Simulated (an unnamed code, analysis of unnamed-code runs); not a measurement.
# SrAl2S4 (Cccm), nudged elastic band: H turning about S (q = +1)

Wanted: path and barrier of a jump of H in SrAl2S4 (Cccm) at charge +1. The case: H turning about S, in a cell of 56 host atoms with 1 H put in.

Calculated with the unnamed code; plane-wave PAW DFT, PBEsol; nudged elastic band between two relaxed defect structures at fixed charge in a uniform background.

## (1) Set-up

The cell holds 57 atoms: 8 Sr, 16 Al, 32 S and 1 H. Its edges and angles: a = 14.695 Å, b = 11.978 Å, c = 11.937 Å, α = 75.8°, β = 52.2°, γ = 52.0°. It derives from SrAl2S4 (space group Cccm). Nearest the centre at fractional (0.386, 0.483, 0.864): S54 at 0.67 Å, H57 at 1.18 Å, Al14 at 1.64 Å, Al12 at 2.46 Å, Sr6 at 3.01 Å, S48 at 3.14 Å, S30 at 3.16 Å, S49 at 3.19 Å. The cell carries charge +1.

The cell's shortest repeat is 11.8 Å.

## (2) Relaxation of the start point, charge +1

The ends come first: from an unrelaxed start the top is counted from too high an energy, and the barrier comes out too low. Small random displacements break the symmetry of the ideal sites, so that the defect can distort if it gains by it. The charge of +1 is set by the electron count, and a uniform background keeps the cell neutral.

qp1.start/input.yaml reads:

```yaml
crystal:
  lattice:
    - [0.0, 10.36681709, 10.41477452]
    - [5.91708563, 0.0, 10.41477452]
    - [5.91708563, 10.36681709, 0.0]
  atoms:
    - { symbol: Sr, position: [0.375, 0.875, 0.125] }
    - { symbol: Sr, position: [0.375, 0.875, 0.625] }
    - { symbol: Sr, position: [0.875, 0.375, 0.125] }
    - { symbol: Sr, position: [0.875, 0.375, 0.625] }
    - { symbol: Sr, position: [0.125, 0.625, 0.375] }
    - { symbol: Sr, position: [0.125, 0.625, 0.875] }
    - { symbol: Sr, position: [0.625, 0.125, 0.375] }
    - { symbol: Sr, position: [0.625, 0.125, 0.875] }
    - { symbol: Al, position: [0.11860939, 0.88139061, 0.11981368] }
    - { symbol: Al, position: [0.11860939, 0.88139061, 0.61981368] }
    - { symbol: Al, position: [0.61860939, 0.38139061, 0.11981368] }
    - { symbol: Al, position: [0.61860939, 0.38139061, 0.61981368] }
    - { symbol: Al, position: [0.38139061, 0.61860939, 0.38018632] }
    - { symbol: Al, position: [0.38139061, 0.61860939, 0.88018632] }
    - { symbol: Al, position: [0.88139061, 0.11860939, 0.38018632] }
    - { symbol: Al, position: [0.88139061, 0.11860939, 0.88018632] }
    - { symbol: Al, position: [0.36981368, 0.13018632, 0.36860939] }
    - { symbol: Al, position: [0.36981368, 0.13018632, 0.86860939] }
    - { symbol: Al, position: [0.86981368, 0.63018632, 0.36860939] }
    - { symbol: Al, position: [0.86981368, 0.63018632, 0.86860939] }
    - { symbol: Al, position: [0.13018632, 0.36981368, 0.13139061] }
    - { symbol: Al, position: [0.13018632, 0.36981368, 0.63139061] }
    - { symbol: Al, position: [0.63018632, 0.86981368, 0.13139061] }
    - { symbol: Al, position: [0.63018632, 0.86981368, 0.63139061] }
    - { symbol: S, position: [0.32363615, 0.67636385, 0.09106717] }
    - { symbol: S, position: [0.32363615, 0.67636385, 0.59106717] }
    - { symbol: S, position: [0.82363615, 0.17636385, 0.09106717] }
    - { symbol: S, position: [0.82363615, 0.17636385, 0.59106717] }
    - { symbol: S, position: [0.17636385, 0.82363615, 0.40893283] }
    - { symbol: S, position: [0.17636385, 0.82363615, 0.90893283] }
    - { symbol: S, position: [0.67636385, 0.32363615, 0.40893283] }
    - { symbol: S, position: [0.67636385, 0.32363615, 0.90893283] }
    - { symbol: S, position: [0.34106717, 0.15893283, 0.07363615] }
    - { symbol: S, position: [0.34106717, 0.15893283, 0.57363615] }
    - { symbol: S, position: [0.84106717, 0.65893283, 0.07363615] }
    - { symbol: S, position: [0.84106717, 0.65893283, 0.57363615] }
    - { symbol: S, position: [0.15893283, 0.34106717, 0.42636385] }
    - { symbol: S, position: [0.15893283, 0.34106717, 0.92636385] }
    - { symbol: S, position: [0.65893283, 0.84106717, 0.42636385] }
    - { symbol: S, position: [0.65893283, 0.84106717, 0.92636385] }
    - { symbol: S, position: [0.41743096, 0.91743096, 0.33256904] }
    - { symbol: S, position: [0.41743096, 0.91743096, 0.83256904] }
    - { symbol: S, position: [0.91743096, 0.41743096, 0.33256904] }
    - { symbol: S, position: [0.91743096, 0.41743096, 0.83256904] }
    - { symbol: S, position: [0.08256904, 0.08256904, 0.16743096] }
    - { symbol: S, position: [0.08256904, 0.08256904, 0.66743096] }
    - { symbol: S, position: [0.58256904, 0.58256904, 0.16743096] }
    - { symbol: S, position: [0.58256904, 0.58256904, 0.66743096] }
    - { symbol: S, position: [0.08256904, 0.58256904, 0.16743096] }
    - { symbol: S, position: [0.08256904, 0.58256904, 0.66743096] }
    - { symbol: S, position: [0.58256904, 0.08256904, 0.16743096] }
    - { symbol: S, position: [0.58256904, 0.08256904, 0.66743096] }
    - { symbol: S, position: [0.41743096, 0.41743096, 0.33256904] }
    - { symbol: S, position: [0.41743096, 0.41743096, 0.83256904] }
    - { symbol: S, position: [0.91743096, 0.91743096, 0.33256904] }
    - { symbol: S, position: [0.91743096, 0.91743096, 0.83256904] }
    - { symbol: H, position: [0.483666, 0.483666, 0.766334] }
total_charge: 1
basis:
  ecutwfc: 420
  xc_grid: 2
hamiltonian:
  xc: pbesol
kpoints:
  mp_grid: { grid: [1, 1, 1], shift: [0.25, 0.25, 0.25] }
scf:
  occupations: { method: fixed }
  max_iter: 100
output:
  forces: true
relax:
  f_tol: 0.02
  max_steps: 70
  random_displacement: { amplitude: 0.03, seed: 461 }
```

On the command line:

```console
> dft run input.yaml --threads 4 --pin off --max-ram 7536MiB --backend cpu --events-out ev --progress --plain --runs-dir out
```

Numbers of over 12 decimals in the logs are rounded to 6 here.

The program printed:

```text
[... repeated set-up lines and file paths are left out, and long positions are rounded to six places ...]
The last accepted step is kept in <dir> (removed where the run ends without a failure and the disk answers)
Engine: dft, aarch64-unknown-linux-gnu
Pseudopotentials: kind: paw
Pseudopotential: Sr, paw, valence charge 10, recommended cutoff 420 eV (normal), Sr.paw
Pseudopotential: Al, paw, valence charge 3, recommended cutoff 420 eV (normal), Al.paw
Pseudopotential: S, paw, valence charge 6, recommended cutoff 420 eV (normal), S.paw
Pseudopotential: H, paw, valence charge 1, recommended cutoff 420 eV (normal), H.paw
Functional definition: PBEsol
  exchange = pbesol_x
  correlation = pbesol_c
Crystal: 57 atoms, lattice volume = 1277.713 Å³
Basis set: ecut = 420 eV, 24919 PW (Γ), exchange–correlation on 200×162×160 points (8 copies of the dense FFT grid, shifted against one another)
Bands: 217, of which v1, the nominal top of the filled ones, is band 160 counted from 1 (159 counted from 0)
Symmetry: 1 space group operations
k-points: 1
Non-local potential: Sr, projectors of the file, l = 0: 3, l = 1: 2, l = 2: 2
Non-local potential: Al, projectors of the file, l = 0: 2, l = 1: 2, l = 2: 1
Non-local potential: S, projectors of the file, l = 0: 2, l = 1: 2, l = 2: 2
Non-local potential: H, projectors of the file, l = 0: 2, l = 1: 1
PAW form: soft (Blöchl's): semilocal exchange-correlation on the pseudo side does not see the compensation charge
PAW frozen core: Sr, regenerated for the run's functional, and the local potential with it (the file was generated under x = pbe(κ = 0.804, μ = 0.219515), c = pbe(β = 0.066725))
PAW frozen core: Al, regenerated for the run's functional, and the local potential with it (the file was generated under x = pbe(κ = 0.804, μ = 0.219515), c = pbe(β = 0.066725))
PAW frozen core: S, regenerated for the run's functional, and the local potential with it (the file was generated under x = pbe(κ = 0.804, μ = 0.219515), c = pbe(β = 0.066725))
PAW one-centre angular grid: Sr, 110 points (default); XC on 64 Gauss nodes
PAW one-centre angular grid: Al, 110 points (default); XC on 64 Gauss nodes
PAW one-centre angular grid: S, 110 points (default); XC on 64 Gauss nodes
PAW one-centre angular grid: H, 110 points (default); XC on 64 Gauss nodes
Initial density: superposition of atomic densities (neutral atoms scaled as one to the charged cell's electrons: chi_scale 0, normalization atom), corrected by the library's trained network
Initial wavefunctions: pseudopotential atomic-orbital guess
Functional: x = pbesol(κ = 0.804, μ = 0.123457), c = pbesol(β = 0.046)
SCF iter   1: F=—  HF=-64747.579736 eV  |F-HF|=—  |Δ(HF+E_count)|=         —  Δρ=4.09e-3  dr2=5.84e-1  ethr=1.77e-3  ⟨swp⟩=6.0  Hψ=785  notcnv=0  defer=55
preconditioner: auto → Resta (q_TF=auto, 2.166 Å⁻¹)  ε∞=3.4  [insulator: Δε(μ)=3.049 eV  Ē_g=11.604 eV  n_scr=192 (ndim 8)  ℏωp=18.1 eV  f_vac=0.035  ε∞_Penn≈3.4]
SCF iter   2: F=—  HF=-64747.425039 eV  |F-HF|=—  |Δ(HF+E_count)|=   1.55e-1  Δρ=1.80e-3  dr2=1.06e-1  ethr=1.83e-4  ⟨swp⟩=4.0  Hψ=333  notcnv=0  defer=55
SCF iter   3: F=—  HF=-64747.394140 eV  |F-HF|=—  |Δ(HF+E_count)|=   3.09e-2  Δρ=5.93e-4  dr2=7.53e-3  ethr=3.32e-5  ⟨swp⟩=4.0  Hψ=322  notcnv=0  defer=44
automatic band count: iteration 3 solves 206 bands in place of 217: the levels show a gap, and the empty bands left out lie too high to hold charge; the band table lists the bands solved (type scf.n_extra_bands for more)
SCF iter   4: F=—  HF=-64747.393882 eV  |F-HF|=—  |Δ(HF+E_count)|=   2.59e-4  Δρ=1.76e-4  dr2=8.87e-4  ethr=2.35e-6  ⟨swp⟩=3.0  Hψ=344  notcnv=0  defer=44
SCF iter   5: F=—  HF=-64747.393840 eV  |F-HF|=—  |Δ(HF+E_count)|=   4.15e-5  Δρ=5.99e-5  dr2=8.76e-5  ethr=2.77e-7  ⟨swp⟩=2.0  Hψ=316  notcnv=0  defer=44
SCF iter   6: F=-64747.393862 eV  HF=-64747.393855 eV  |F-HF|=7.16e-6  |Δ(HF+E_count)|=   1.47e-5  Δρ=1.89e-5  dr2=7.70e-6  ethr=3.12e-9  ⟨swp⟩=5.0  Hψ=760  notcnv=0
SCF 1 converged in 6 iterations: F = -64747.393862 eV  dr2 = 7.70e-6
  greatest PAW one-centre occupation: 0.986 electrons in one spin orbital (limit 2), on the Sr atom at site 4 (counted from 0), in its partial waves of l = 0
relax step   1: F+E_penalty+E_count = -64747.39386219 eV  Δ(F+E_penalty+E_count) = +0.000e0 eV  max|allowed force component| = 5.596e0 eV/Å  Δτ_max = 0.0000 Å  (6 SCF iters, dr2 threshold 1.00e-5 eV, accepted)
[... the SCF cycles and remarks between the steps are left out from here to the last step ...]
relax step   2: F+E_penalty+E_count = -64748.65519970 eV  Δ(F+E_penalty+E_count) = -1.261e0 eV  max|allowed force component| = 2.245e0 eV/Å  Δτ_max = 0.1963 Å  (6 SCF iters, dr2 threshold 1.00e-4 eV, accepted)
relax step   3: F+E_penalty+E_count = -64748.96038512 eV  Δ(F+E_penalty+E_count) = -3.052e-1 eV  max|allowed force component| = 9.664e-1 eV/Å  Δτ_max = 0.2000 Å  (5 SCF iters, dr2 threshold 1.00e-4 eV, accepted)
relax step   4: F+E_penalty+E_count = -64749.03318352 eV  Δ(F+E_penalty+E_count) = -7.280e-2 eV  max|allowed force component| = 2.185e-1 eV/Å  Δτ_max = 0.0527 Å  (5 SCF iters, dr2 threshold 1.00e-4 eV, accepted)
relax step   5: F+E_penalty+E_count = -64749.04141504 eV  Δ(F+E_penalty+E_count) = -8.232e-3 eV  max|allowed force component| = 1.982e-1 eV/Å  Δτ_max = 0.0387 Å  (5 SCF iters, dr2 threshold 2.98e-6 eV, accepted)
relax step   6: F+E_penalty+E_count = -64749.11491580 eV  Δ(F+E_penalty+E_count) = -7.350e-2 eV  max|allowed force component| = 3.764e-1 eV/Å  Δτ_max = 0.1967 Å  (6 SCF iters, dr2 threshold 2.46e-6 eV, accepted)
relax step   7: F+E_penalty+E_count = -64749.25469052 eV  Δ(F+E_penalty+E_count) = -1.398e-1 eV  max|allowed force component| = 5.453e-1 eV/Å  Δτ_max = 0.1966 Å  (4 SCF iters, dr2 threshold 1.00e-4 eV, accepted)
relax step   8: F+E_penalty+E_count = -64749.43432911 eV  Δ(F+E_penalty+E_count) = -1.796e-1 eV  max|allowed force component| = 7.004e-1 eV/Å  Δτ_max = 0.1949 Å  (4 SCF iters, dr2 threshold 1.00e-4 eV, accepted)
relax step   9: F+E_penalty+E_count = -64749.62957094 eV  Δ(F+E_penalty+E_count) = -1.952e-1 eV  max|allowed force component| = 7.949e-1 eV/Å  Δτ_max = 0.1949 Å  (4 SCF iters, dr2 threshold 1.00e-4 eV, accepted)
relax step  10: F+E_penalty+E_count = -64749.82461712 eV  Δ(F+E_penalty+E_count) = -1.950e-1 eV  max|allowed force component| = 7.910e-1 eV/Å  Δτ_max = 0.1949 Å  (4 SCF iters, dr2 threshold 1.00e-4 eV, accepted)
relax step  11: F+E_penalty+E_count = -64750.02025251 eV  Δ(F+E_penalty+E_count) = -1.956e-1 eV  max|allowed force component| = 7.361e-1 eV/Å  Δτ_max = 0.1950 Å  (4 SCF iters, dr2 threshold 1.00e-4 eV, accepted)
relax step  12: F+E_penalty+E_count = -64750.21258365 eV  Δ(F+E_penalty+E_count) = -1.923e-1 eV  max|allowed force component| = 6.220e-1 eV/Å  Δτ_max = 0.2000 Å  (4 SCF iters, dr2 threshold 1.00e-4 eV, accepted)
relax step  13: F+E_penalty+E_count = -64750.34681217 eV  Δ(F+E_penalty+E_count) = -1.342e-1 eV  max|allowed force component| = 2.869e-1 eV/Å  Δτ_max = 0.1947 Å  (4 SCF iters, dr2 threshold 1.00e-4 eV, accepted)
relax step  14: F+E_penalty+E_count = -64750.39698060 eV  Δ(F+E_penalty+E_count) = -5.017e-2 eV  max|allowed force component| = 2.307e-1 eV/Å  Δτ_max = 0.1940 Å  (5 SCF iters, dr2 threshold 1.75e-5 eV, accepted)
relax step  15: F+E_penalty+E_count = -64750.40158766 eV  Δ(F+E_penalty+E_count) = -4.607e-3 eV  max|allowed force component| = 1.530e-1 eV/Å  Δτ_max = 0.0343 Å  (4 SCF iters, dr2 threshold 1.13e-5 eV, accepted)
relax step  16: F+E_penalty+E_count = -64750.40363598 eV  Δ(F+E_penalty+E_count) = -2.048e-3 eV  max|allowed force component| = 1.456e-1 eV/Å  Δτ_max = 0.0287 Å  (4 SCF iters, dr2 threshold 1.03e-5 eV, accepted)
relax step  17: F+E_penalty+E_count = -64750.40527184 eV  Δ(F+E_penalty+E_count) = -1.636e-3 eV  max|allowed force component| = 1.029e-1 eV/Å  Δτ_max = 0.0749 Å  (4 SCF iters, dr2 threshold 9.32e-6 eV, accepted)
relax step  18: F+E_penalty+E_count = -64750.40710772 eV  Δ(F+E_penalty+E_count) = -1.836e-3 eV  max|allowed force component| = 1.004e-2 eV/Å  Δτ_max = 0.0331 Å  (4 SCF iters, dr2 threshold 5.29e-6 eV, accepted)
iter 1 solved again at ethr=5.91e-10 eV; its pass at ethr=3.10e-3 eV (dr2=1.89e-6 eV) is discarded
SCF iter   1: F=—  HF=-64750.407127 eV  |F-HF|=—  |Δ(HF+E_count)|=         —  Δρ=1.07e-5  dr2=1.89e-6  ethr=5.91e-10  ⟨swp⟩=1.0  Hψ=436  notcnv=0  defer=42
automatic band count: iteration 1 solves 206 bands in place of 217: the levels show a gap, and the empty bands left out lie too high to hold charge; the band table lists the bands solved (type scf.n_extra_bands for more)
SCF iter   2: F=—  HF=-64750.407108 eV  |F-HF|=—  |Δ(HF+E_count)|=   1.94e-5  Δρ=6.01e-6  dr2=5.47e-7  ethr=5.91e-10  ⟨swp⟩=2.0  Hψ=293  notcnv=0  defer=42
SCF iter   3: F=-64750.407108 eV  HF=-64750.407108 eV  |F-HF|=2.88e-9  |Δ(HF+E_count)|=   1.65e-7  Δρ=1.70e-6  dr2=7.57e-8  ethr=3.13e-11  ⟨swp⟩=3.0  Hψ=776  notcnv=0
SCF 19 converged in 3 iterations: F = -64750.407108 eV  dr2 = 7.57e-8
relax step  19: F+E_penalty+E_count = -64750.40710827 eV  Δ(F+E_penalty+E_count) = -5.432e-7 eV  max|allowed force component| = 9.973e-3 eV/Å  Δτ_max = 0.0000 Å  (3 SCF iters, accepted)
SCF converged after 3 iterations
Free energy (F): -64750.407108 eV
Harris-Foulkes:  -64750.407108 eV  (|F-HF|=2.88e-9)
Internal energy: -64750.407108 eV  (E = F + TS)
E sigma→0 (E₀):  -64750.407108 eV
Fermi energy:    4.402946 eV
--- Per-component energies (eV) ---
  E_band       = -985.983392
  E_kinetic    = 5785.573616
  E_local      = -10281.919210  (includes V_loc(G=0)·N_el)
  E_nonlocal   = 2702.513207
  E_hartree    = 2971.817677
  E_xc         = -5101.708082
  E_vxc        = -4583.381319  (∫ρ·V_xc dr)
  E_paw        = -47127.444832  (= ΣΔE_a)
  E_vpaw       = -552.404424  (= ΣTr[D̂ρ^β])
  E_aug_tail   = -0.001039  (compensation charges beyond the density's cutoff)
  E_ewald      = -13702.601826
  E_core_change = 3.363381  (= ΣΔE_core)
  E_smearing   = -0.000000  (= −TS)
  E_closure    = 0.000000  (closes the sum)
  E_deformation_potential = 12.312432  (in the stress; not in F)
  Σ components = -64750.407108   (vs F -64750.407108, Δ=0.00e0)
--- Forces (eV/Å), atoms counted from 1 ---
  atom   1  Sr    -0.00167405     0.00001859     0.00053000
  atom   2  Sr    -0.00149973    -0.00049262    -0.00173571
  [... 3 atoms left out ...]
  atom   6  Sr     0.00387517    -0.00136278     0.00075215
  [... 1 atom left out ...]
  atom   8  Sr     0.00304426    -0.00142702    -0.00073689
  [... 3 atoms left out ...]
  atom  12  Al    -0.00116876     0.00674815     0.00997311
  [... 1 atom left out ...]
  atom  14  Al    -0.00176365    -0.00185149    -0.00734405
  [... 10 atoms left out ...]
  atom  25  S      0.00238700     0.00135163    -0.00264554
  [... 4 atoms left out ...]
  atom  30  S      0.00203988    -0.00279914    -0.00083073
  [... 17 atoms left out ...]
  atom  48  S      0.00201408    -0.00300520     0.00366016
  atom  49  S     -0.00298749    -0.00003594    -0.00166369
  [... 4 atoms left out ...]
  atom  54  S      0.00312577    -0.00261188     0.00211023
  [... 2 atoms left out ...]
  atom  57  H     -0.00282640     0.00653509    -0.00437632
  max |Σ_I F_I| component: 8.09e-5 eV/Å
--- Relaxed structure (19 steps of the walk, 19 accepted, 0 SCFs on fresh bases) ---
  F+E_penalty+E_count = -64750.40710827 eV   max|allowed force component| = 9.973e-3 eV/Å
  atoms:
    - { symbol: Sr, position: [0.375460, 0.874982, 0.127159] }
    - { symbol: Sr, position: [0.375910, 0.879744, 0.622904] }
    [... 3 atoms left out ...]
    - { symbol: Sr, position: [0.096190, 0.643957, 0.897918] }
    [... 1 atom left out ...]
    - { symbol: Sr, position: [0.638073, 0.107341, 0.870337] }
    [... 3 atoms left out ...]
    - { symbol: Al, position: [0.643647, 0.380009, 0.603824] }
    [... 1 atom left out ...]
    - { symbol: Al, position: [0.383909, 0.633798, 0.875706] }
    [... 10 atoms left out ...]
    - { symbol: S, position: [0.326504, 0.673681, 0.089636] }
    [... 4 atoms left out ...]
    - { symbol: S, position: [0.176226, 0.827926, 0.908429] }
    [... 17 atoms left out ...]
    - { symbol: S, position: [0.589851, 0.586319, 0.664679] }
    - { symbol: S, position: [0.085042, 0.581228, 0.168514] }
    [... 4 atoms left out ...]
    - { symbol: S, position: [0.418918, 0.431262, 0.813536] }
    [... 2 atoms left out ...]
    - { symbol: H, position: [0.386567, 0.502803, 0.715990] }
```

Run time: 2.1 min. Hardware: 4 threads of Arm Neoverse V2, shared host; peak memory 1.7 GiB; 7.7 min of CPU time.

Step by step:

```
step  energy less that of the first step (eV)  largest force component (eV/Å)
   1                                   0.0000                          5.5963
   2                                  -1.2613                          2.2453
   3                                  -1.5665                          0.9664
   4                                  -1.6393                          0.2185
   5                                  -1.6476                          0.1982
   6                                  -1.7211                          0.3764
   7                                  -1.8608                          0.5453
   8                                  -2.0405                          0.7004
   9                                  -2.2357                          0.7949
  10                                  -2.4308                          0.7910
  11                                  -2.6264                          0.7361
  12                                  -2.8187                          0.6220
  13                                  -2.9530                          0.2869
  14                                  -3.0031                          0.2307
  15                                  -3.0077                          0.1530
  16                                  -3.0098                          0.1456
  17                                  -3.0114                          0.1029
  18                                  -3.0132                          0.0100
  19                                  -3.0132                          0.0100
```

The atoms that moved most (Å, from the sites as typed, ahead of the random displacement, the mean shift of all atoms taken out):

```
atom      dx      dy      dz  length
 H57  -0.183  -1.526  -0.810   1.737
Al12  -0.101   0.096   0.248   0.285
 Sr6   0.249  -0.058  -0.101   0.275
 S54  -0.029  -0.179   0.161   0.243
Al14   0.065  -0.018   0.186   0.198
 Sr8  -0.130   0.090  -0.046   0.165
 S48   0.008   0.050   0.117   0.127
 Sr4  -0.003   0.088   0.058   0.105
```

Neighbours of H57 at the end:

```
atom  distance (Å)
 S54         1.416
 S26         2.203
Al12         2.479
 Sr6         2.708
Al14         2.720
 S31         3.126
 S30         3.293
 S48         3.382
```

Numbers from this step:

* free energy: -64750.4071 eV
* r.m.s. move of the farther half of the atoms: 0.03448 Å
* largest move from the ideal geometry of this structure, a common shift of the far atoms taken out: 1.764 Å

The relaxation gained 3.013 eV and ended with a largest force component of 0.0100 eV/Å.

(Continued in part 2 of 4.)

[Logs are printed without paths, hosts, clocks, repeated set-up lines and the standing remarks that a program may print on its own settings, such as how far it seeks lower states.]

[Hosts, paths, dates, database ids (printed as entryN), source tags and the programs' standing remarks are cut or masked in the printed files.]
